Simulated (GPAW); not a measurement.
AlWO4 (Cmmm), O K edge of atom 3, with 1 Al at 1.89 Å and 2 W at 2.01 Å (distorted trigonal planar, site symmetry m2m). Method: GPAW, LDA, excited-electron core hole (neutral cell), 12-atom cell with 5.4 Å between holes, 5×5×5 k points, dipole transitions, Gaussian full width 0.9 eV up to 4 eV, rising linearly to 3.5 eV at 25 eV, without spin-orbit coupling.

```xyz
6
Lattice="3.1717 -3.3217 0.0000 3.1717 3.3217 0.0000 0.0000 0.0000 2.8222" Properties=species:S:1:pos:R:3 pbc="T T T"
W     0.0000    0.0000    1.4111
Al    3.1717    0.0000    0.0000
O     3.1717    1.8914    0.0000
O     3.1717   -1.8914    0.0000
O     4.4296    0.0000    1.4111
O     1.9138    0.0000    1.4111
```

Energy from the lowest empty level; a common scale on which the isotropic spectrum has a mean of 1 over the first 20 eV.

| E (eV) | curve 1 | curve 2 | curve 3 |
| --- | --- | --- | --- |
| -2.0 | 0.00 | 0.00 | 0.00 |
| -1.0 | 0.00 | 0.00 | 0.02 |
| 0.0 | 0.24 | 0.21 | 1.39 |
| 1.0 | 0.46 | 0.40 | 1.04 |
| 2.0 | 0.88 | 0.27 | 0.37 |
| 3.0 | 0.35 | 0.12 | 0.01 |
| 4.0 | 3.52 | 2.53 | 0.11 |
| 5.0 | 1.61 | 1.47 | 0.07 |
| 6.0 | 0.93 | 1.47 | 0.28 |
| 7.0 | 0.59 | 1.76 | 1.23 |
| 8.0 | 0.71 | 2.30 | 1.45 |
| 9.0 | 1.60 | 3.12 | 1.32 |
| 10.0 | 2.03 | 1.84 | 1.72 |
| 11.0 | 2.17 | 2.20 | 2.05 |
| 12.0 | 1.46 | 1.90 | 1.20 |
| 13.0 | 0.96 | 0.87 | 0.51 |
| 14.0 | 0.94 | 0.32 | 0.50 |
| 15.0 | 0.69 | 0.20 | 0.61 |
| 16.0 | 0.49 | 0.25 | 0.50 |
| 17.0 | 0.43 | 0.35 | 0.43 |
| 18.0 | 0.39 | 0.49 | 0.56 |
| 19.0 | 0.39 | 0.56 | 0.75 |
| 20.0 | 0.41 | 0.49 | 0.88 |
| 21.0 | 0.40 | 0.40 | 0.95 |
| 22.0 | 0.37 | 0.39 | 0.91 |
| 23.0 | 0.34 | 0.48 | 0.74 |
| 24.0 | 0.33 | 0.61 | 0.54 |
| 25.0 | 0.33 | 0.76 | 0.41 |
| 26.0 | 0.33 | 0.88 | 0.40 |
| 27.0 | 0.36 | 0.90 | 0.48 |
| 28.0 | 0.45 | 0.86 | 0.62 |
| 29.0 | 0.64 | 0.88 | 0.77 |
| 30.0 | 0.93 | 1.03 | 0.92 |
| 31.0 | 1.27 | 1.24 | 1.04 |
| 32.0 | 1.54 | 1.35 | 1.13 |

Q: The curves are for the electric vector along different Cartesian axes of the cell as given, averaged over the symmetry-equivalent atoms. Which is which?

Curve 1: along z, main maxima 0.6 eV (0.65), 2.0 eV (0.88), 4.3 eV (4.58) and 10.8 eV (2.18). Curve 2: along y, main maxima 0.6 eV (0.57), 4.1 eV (2.62), 8.8 eV (3.18) and 11.3 eV (2.29). Curve 3: along x, main maxima 0.3 eV (1.78), 7.6 eV (1.51) and 10.8 eV (2.07). A K edge sees empty p states; the first features are O p mixed into the empty d states of the W neighbours, and the broad ones above probably into the cations' higher empty bands. Each direction probes the empty orbitals that point along it. The primitive cell holds an odd number of electrons, so a spin-paired run has to come out metallic; that is right for a metal, but some such compounds are magnetic or distorted insulators. The crystal has 2 inequivalent O sites and not all are shown here, while a measurement adds them all.

Wall times of the underlying runs (GPAW, LDA, AlWO4, cutoff 500 eV), all on 2 MPI ranks of Arm Neoverse V2, shared host:

| run | atoms | k-mesh | spectrum's k-mesh | empty bands | core hole | wall time |
| --- | --- | --- | --- | --- | --- | --- |
| SCF | 6 | 6×6×9 | – | – | – | 23 s |
| core-level spectrum | 12 | 4×4×4 | 5×5×5 | 84 | XCH | 2.3 min |

[Banner, clock and machine lines of the logs are left out without a mark of their own.]

[Logs are printed without paths, hosts, clocks, repeated set-up lines and the standing remarks that a program may print on its own settings, such as how far it seeks lower states.]

[Hosts, paths, dates, database ids (printed as entryN), source tags and the programs' standing remarks are cut or masked in the printed files.]

[Lists of maxima count a maximum above −3 eV only where it reaches 4 % of the highest in the window and stands out from its surroundings by 2 % of it (1.5 % where it reaches 55 %); shoulders and weaker maxima are passed over, and of the rest the first, up to two pre-edge ones and the few strongest are named.]
